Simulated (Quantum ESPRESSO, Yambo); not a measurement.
# Quasiparticle gap of AgRhO2 (R-3m) in Yambo, part 3 of 3

How does a plane-wave GW calculation on AgRhO2 (R-3m) run from the first input to the gap?

Quantum ESPRESSO 7.5 and Yambo 5.3.0; PBEsol and many-body steps on it, plane waves. Known limits of the many-body steps: not at the basis limit; no spin polarisation; d shell near the gap, gap tends to lie low; d states lean on the start; no spin-orbit coupling.

So far. Step 3 (Bands along the symmetry lines): The gap is 0.427 eV, −0.139 eV from the run before at this level. Step 4 (Empty states on the mesh, 4×4×4 mesh, 183 bands): On this mesh the gap is 0.622 eV. The earlier step found 0.566 eV, so this mesh misses an edge.

**6. Screening and self-energy, 4×4×4 mesh, 183 bands, screening to 176.9 eV**

G0W0 replaces the xc potential by the self-energy, built once from these orbitals. Only a window of levels is corrected, while the sums run over the empty bands that the input names.

This step: G0W0 on PBEsol, plane waves, norm-conserving pseudopotentials.

gw3.in reads:

```
HF_and_locXC
gw0
dyson
ppa
em1d
rim_cut
RandQpts= 1000000
RandGvec= 1 RL
EXXRLvcs= 80 Ry
VXCRLvcs= 320 Ry
Chimod= "HARTREE"
% BndsRnXp
 1 | 183 |
%
NGsBlkXp= 13 Ry
% LongDrXp
 1 | 1 | 1 |
%
% GbndRnge
 1 | 183 |
%
DysSolver= "n"
ExtendOut
PPAPntXp= 27.21138 eV
% QPkrange
 13 | 13 | 23 | 26 |
 11 | 11 | 23 | 26 |
 1 | 1 | 23 | 26 |
%
```

Started as:

```
OMP_NUM_THREADS=1 mpirun -n 4 yambo -F gw3.in -J gw3 -C gw3 > gw3.log
```

Log:

```text
 Yambo, version 5.3.0

 [02] CORE Variables Setup
 =========================

  [... cell, symmetries and grids as in the set-up ...]

  [02.05] Energies & Occupations
  ==============================

  [X] === General ===
  [X] Electronic Temperature                        :  0.000000  0.000000 [eV K]
  [X] Bosonic    Temperature                        :  0.000000  0.000000 [eV K]
  [X] Finite Temperature mode                       : no
  [X] El. density                                   :  0.89995E+24 [cm-3]
  [X] Fermi Level                                   :  12.41153 [eV]

  [X] === Gaps and Widths ===
  [X] Conduction Band Min                           :  0.622327 [eV]
  [X] Valence Band Max                              :  0.000000 [eV]
  [X] Filled Bands                                  :  24
  [X] Empty Bands                                   :   25  183
  [X] Direct Gap                                    :  0.696431 [eV]
  [X] Direct Gap localized at k                     :  11
  [X] Indirect Gap                                  :  0.622327 [eV]
  [X] Indirect Gap between kpts                     :  13  11
  [X] Last valence band width                       :  0.940270 [eV]
  [X] 1st conduction band width                     :  1.300697 [eV]

 [03] Transferred momenta grid and indexing
 ==========================================

 IBZ Q-points                                      :  13
 BZ  Q-points                                      :   64

 K/Q-points units:
 rlu = crystal or reduced units; cc = cartesian coordinates; iku = interal k-units

 Q [ 1]         [rlu]:  0.000000  0.000000  0.000000
 Q [ 2]         [rlu]:  0.16170E-16  0.30048E-16  0.25000
 Q [ 3]         [rlu]: -0.89173E-16 -0.89173E-16 -0.50000
 Q [ 4]         [rlu]: -0.48287E-17  0.25000      0.25000
 Q [ 5]         [rlu]: -0.18030E-15  0.25000      0.50000
 Q [ 6]         [rlu]: -0.38909E-16  0.25000     -0.25000
 Q [ 7]         [rlu]: -0.10136E-15 -0.50000     -0.50000
 Q [ 8]         [rlu]:  0.250000  0.250000  0.250000
 Q [ 9]         [rlu]:  0.250000  0.250000  0.500000
 Q [10]         [rlu]:  0.250000  0.250000 -0.250000
 Q [11]         [rlu]:  0.250000  0.500000  0.500000
 Q [12]         [rlu]:  0.250000  0.500000  0.750000
 Q [13]         [rlu]: -0.500000 -0.500000 -0.500000

 [04] Coloumb potential Random Integration (RIM)
 ===============================================

  [04.01] RIM initialization
  ==========================

  * Diagonal components only detected *

  8 x (sBL volume)        :  0.086145 [a.u.]
  sBZ random points       :  1000000
  Points outside the sBZ  :   7994748
  RL volume               :  0.689161 [a.u.]
  Integrated volume       :  0.689614 [a.u.]

  [04.02] RIM integrals
  =====================

  Gamma point sphere radius             :  0.080111 [a.u.]
  Points outside the sphere             :   808970
  [Int_sBZ(q=0) 1/q^2]*(Vol_sBZ)^(-1/3) =:  7.274911
                                 should be <:  7.795600

  Summary of Coulomb integrals for non-metallic bands |Q|[au] RIM/Bare

  Q [1] 0.100000E-4 0.933207 * Q [8] 0.131251 0.672751
  Q [13] 0.262502 0.884900 * Q [2] 0.310883 1.134158
  Q [4] 0.319985 1.113736 * Q [9] 0.354062 1.055417
  Q [11] 0.377607 1.035194 * Q [6] 0.533107 1.044774
  Q [5] 0.549026 1.037560 * Q [12] 0.594231 1.023195
  Q [10] 0.617131 1.032754 * Q [3] 0.621766 1.031353
  Q [7] 0.639971 1.026292

 [05] Dipoles
 ============

  [05.01] Setup: observables and procedures
  =========================================

  [WARNING] [x,Vnl] slows the Dipoles computation. To neglect it rename the ns.kb_pp file

 [06] Dynamic Dielectric Matrix (PPA)
 ====================================

 [WR./gw3//ndb.pp]---------------------------------------------------------------
  Brillouin Zone Q/K grids (IBZ/BZ)                :   13   64   13   64
  RL vectors                                       :   5845 [WF]
  Coulomb cutoff potential                         : none
  Electronic Temperature                           :  0.000000 [K]
  Bosonic    Temperature                           :  0.000000 [K]
  PPA    diel. fun.  energies                      : Perdew, Burke & Ernzerhof SOL(X)+Perdew, Burke & Ernzerhof SOL(C)
  wavefunctions                                    : Perdew, Burke & Ernzerhof SOL(X)+Perdew, Burke & Ernzerhof SOL(C)
  Global Gauge                                     : length
  X matrix size                                    :  291
  X band range                                     :    1  183
  X e/h energy range                               : -1.000000 -1.000000 [eV]
  X Time ordering                                  : R
  X Hxc Kernel                                     : HARTREE
  X Drude frequency                                :  0.000000  0.000000
  X poles                                          :  100.0000 [o/o]
  RL vectors in the sum                            :   5845
  [r,Vnl] included                                 : yes
  Field direction                                  :  0.577350E-5  0.577350E-5  0.577350E-5
  BZ energy Double Grid                            : no
  BZ energy DbGd points                            : 0
  BZ Q point size factor                           : -1.000000
  X Optical Averaged directions                    : none

 [07] Local Exchange-Correlation + Non-Local Fock
 ================================================

 [VXC] Plane waves :   34827
 [EXS] Plane waves :   4397

 QP @ state[ 1 ] K range:  1  1
 QP @ state[ 1 ] b range:  23  26
 QP @ state[ 2 ] K range:  11  11
 QP @ state[ 2 ] b range:  23  26
 QP @ state[ 3 ] K range:  13  13
 QP @ state[ 3 ] b range:  23  26

 [xc] Functional : Perdew, Burke & Ernzerhof SOL(X)+Perdew, Burke & Ernzerhof SOL(C)
 [xc] LIBXC used to calculate xc functional
  PP Number of Atomic Species                      :  3
  NLCC RL compoments                               :   34827
  PP Number of Atomic Species                      :  3
  NLCC RL compoments                               :   34827

 [xc] E_xc :  -31.83653 [Ha]
      E_xc :  -63.67307 [Ry]

  Local XC kind (lXC) : Perdew, Burke & Ernzerhof SOL(X)+Perdew, Burke & Ernzerhof SOL(C)
  Non-Local XC kind (nlXC) : Hartree-Fock

  Corrections @ K [1] :  [eV]
 <23|nlXC|23> = -27.22993  0.97507E-17 <23|lXC|23> = -21.86069  0.000000
 <24|nlXC|24> = -23.71086 -0.29063E-17 <24|lXC|24> = -19.91745 -0.18882E-15
 <25|nlXC|25> = -17.80798 -0.12213E-16 <25|lXC|25> = -20.04259  0.000000
 <26|nlXC|26> = -18.08166  0.12240E-17 <26|lXC|26> = -23.17490  0.37763E-15

  Corrections @ K [11] :  [eV]
 <23|nlXC|23> = -27.67997  0.88451E-17 <23|lXC|23> = -22.33113  0.000000
 <24|nlXC|24> = -27.12336  0.41996E-17 <24|lXC|24> = -22.43656 -0.27142E-15
 <25|nlXC|25> = -17.02610 -0.17681E-17 <25|lXC|25> = -20.49986 -0.47204E-16
 <26|nlXC|26> = -17.57756  0.23564E-17 <26|lXC|26> = -22.89956 -0.47204E-16

  Corrections @ K [13] :  [eV]
 <23|nlXC|23> = -27.19632 -0.27983E-17 <23|lXC|23> = -21.79046  0.20652E-16
 <24|nlXC|24> = -26.11701 -0.55373E-17 <24|lXC|24> = -21.75178 -0.37763E-15
 <25|nlXC|25> = -17.09209 -0.13881E-16 <25|lXC|25> = -20.37948  0.18882E-15
 <26|nlXC|26> = -17.76757  0.95306E-18 <26|lXC|26> = -22.88998  0.18882E-15

  [07.01] Hartree-Fock occupations report
  =======================================

  [Hartree-Fock] === General ===
  [Hartree-Fock] Electronic Temperature             :  0.000000  0.000000 [eV K]
  [Hartree-Fock] Bosonic    Temperature             :  0.000000  0.000000 [eV K]
  [Hartree-Fock] Finite Temperature mode            : no
  [Hartree-Fock] El. density                        :  0.89995E+24 [cm-3]
  [Hartree-Fock] Fermi Level                        :  12.41153 [eV]

  [Hartree-Fock] === Gaps and Widths ===
  [Hartree-Fock] Conduction Band Min                :  0.809428 [eV]
  [Hartree-Fock] Valence Band Max                   : -0.168262 [eV]
  [Hartree-Fock] Filled Bands                       :  24
  [Hartree-Fock] Empty Bands                        :   25  183
  [Hartree-Fock] Direct Gap                         :  1.184215 [eV]
  [Hartree-Fock] Direct Gap localized at k          :   4
  [Hartree-Fock] Indirect Gap                       :  0.977691 [eV]
  [Hartree-Fock] Indirect Gap between kpts          :   5   4
  [Hartree-Fock] Last valence band width            :  4.592641 [eV]
  [Hartree-Fock] 1st conduction band width          :  4.394205 [eV]

 [08] Dyson equation: Newton solver
 ==================================

  [08.01] G0W0 (W PPA)
  ====================

  [  GW  ] Bands range     :    1  183
  [GW/PPA] G damping       :  0.100000 [eV]

  QP @ state[ 1 ] K range:  1  1
  QP @ state[ 1 ] b range:  23  26
  QP @ state[ 2 ] K range:  11  11
  QP @ state[ 2 ] b range:  23  26
  QP @ state[ 3 ] K range:  13  13
  QP @ state[ 3 ] b range:  23  26

   Sc/G bands                                       :    1  183
   Sc/G damping                                     :  0.100000 ev
   Sc bands terminator                              : no
   Sx RL components                                 :   4397

   QP @ state[ 1 ] K range                          :  1  1
   QP @ state[ 1 ] b range                          :  23  26
   QP @ state[ 2 ] K range                          :  11  11
   QP @ state[ 2 ] b range                          :  23  26
   QP @ state[ 3 ] K range                          :  13  13
   QP @ state[ 3 ] b range                          :  23  26
   GF energies kind                                 : Perdew, Burke & Ernzerhof SOL(X)+Perdew, Burke & Ernzerhof SOL(C)
   GF WF`s kind                                     : Perdew, Burke & Ernzerhof SOL(X)+Perdew, Burke & Ernzerhof SOL(C)
   Xs energies kind                                 : Perdew, Burke & Ernzerhof SOL(X)+Perdew, Burke & Ernzerhof SOL(C)
   Xs WF`s kind                                     : Perdew, Burke & Ernzerhof SOL(X)+Perdew, Burke & Ernzerhof SOL(C)

 [11] Game Over & Game summary
```

This step gave:

```yaml
g0w0_gap_on_the_points_computed: 1.056 eV
starting_gap_on_the_mesh: 0.6223 eV
k_of_the_valence_top: -0.5, -0.5, -0.5
k_of_the_conduction_bottom: 0.25, -0.5, -0.5
least_direct_g0w0_gap_on_the_computed_points: 1.119 eV
z_at_the_valence_top: 0.7576
z_at_the_conduction_bottom: 0.7745
```

The gap on the mesh goes from 0.62 eV to 1.06 eV, a correction of +0.43 eV. The start differs from the 0.57 eV found before because the two sample other k points.

Limits: finite bands, cutoff and mesh; no spin polarisation; d shell near the gap, gap tends to lie low; d states lean on the start; no spin-orbit coupling. v1 is the top filled band, c1 the lowest empty one. Levels before and after the correction, in eV, zero at the valence-band top of each column:

|  | conduction bottom | valence top |
| --- | --- | --- |
| Kohn-Sham | 0.62 | 0.00 |
| G0W0 | 1.06 | 0.00 |

```
                         level  energy (eV)
Kohn-Sham  (0.25 -0.5 -0.5) v2       -0.574
Kohn-Sham  (0.25 -0.5 -0.5) v1       -0.074
Kohn-Sham  (0.25 -0.5 -0.5) c1        0.622
Kohn-Sham  (0.25 -0.5 -0.5) c2        2.532
Kohn-Sham  (-0.5 -0.5 -0.5) v2       -1.517
Kohn-Sham  (-0.5 -0.5 -0.5) v1        0.000
Kohn-Sham  (-0.5 -0.5 -0.5) c1        1.916
Kohn-Sham  (-0.5 -0.5 -0.5) c2        2.684
     G0W0  (0.25 -0.5 -0.5) v2       -0.626
     G0W0  (0.25 -0.5 -0.5) v1       -0.063
     G0W0  (0.25 -0.5 -0.5) c1        1.056
     G0W0  (0.25 -0.5 -0.5) c2        3.282
     G0W0  (-0.5 -0.5 -0.5) v2       -1.564
     G0W0  (-0.5 -0.5 -0.5) v1        0.000
     G0W0  (-0.5 -0.5 -0.5) c1        2.361
     G0W0  (-0.5 -0.5 -0.5) c2        3.420
```

**7. Where the time went**

Times are wall times on the hardware named with each run, good to a factor of about two.

```csv
step,time,memory (GiB)
ground state,2.8 min,0.48
bands along the symmetry lines,28 s,0.32
empty states on the mesh,72 s,0.54
```

**8. What came out**

```
PBEsol gap                           : 0.43 eV, indirect
G0W0 gap on the mesh                 : 1.06 eV
G0W0 gap over the zone (rigid shift) : 0.86 eV
GW settings                          : 4×4×4 mesh, 183 bands, screening to 176.9 eV, Godby-Needs plasmon pole
known limits                         : not at the basis limit; no spin polarisation; d shell near the gap, gap tends to lie low; d states lean on the start; no spin-orbit coupling
```

**Reading.** G0W0 moves the gap on the mesh from 0.62 eV to 1.06 eV (+0.43 eV), with Z of 0.76 and 0.77 at the edges. The mesh misses the band edges by 0.20 eV in all; a rigid shift gives 0.86 eV for the zone. Only 3 of the mesh's irreducible points were corrected, so a valley elsewhere could overtake. The dearest step here is «screening and self-energy». Bands and cutoff are finite, so the gap is not at the basis limit. The miss can reach some tenths of an eV and take either sign; the mesh is an error of its own. In the G0W0 run levels were corrected at 3 k points alone, so a gap called «on the mesh» is the least over those, and an edge elsewhere would be missed. A denser mesh or path gives a starting gap of 0.43 eV: the GW mesh misses a band edge, so its gaps are not the fundamental one. The runs have no spin polarisation. For a closed low-spin shell that is the natural state; where a d or f shell is open it is a constraint, and the gap is then not the crystal's own. A d shell, filled or nearly so, lies near the gap. One-shot GW converges very slowly in bands there, not always from below, and on a semilocal start the gap tends to come out low; starts rich in exact exchange can overshoot instead. With d states at the gap, one-shot GW leans hard on its start. The many-body steps are scalar-relativistic: spin-orbit coupling is not in them.

[Paths, hosts, dates, memory and timing lines, banners, echoed tables and standing remarks are left out of the program output.]

[Logs are printed without paths, hosts, clocks, repeated set-up lines and the standing remarks that a program may print on its own settings, such as how far it seeks lower states.]

[Runs of the session that timed out or met a known fault of the program may be left out.]

[Hosts, paths, dates, database ids (printed as entryN), source tags and the programs' standing remarks are cut or masked in the printed files.]
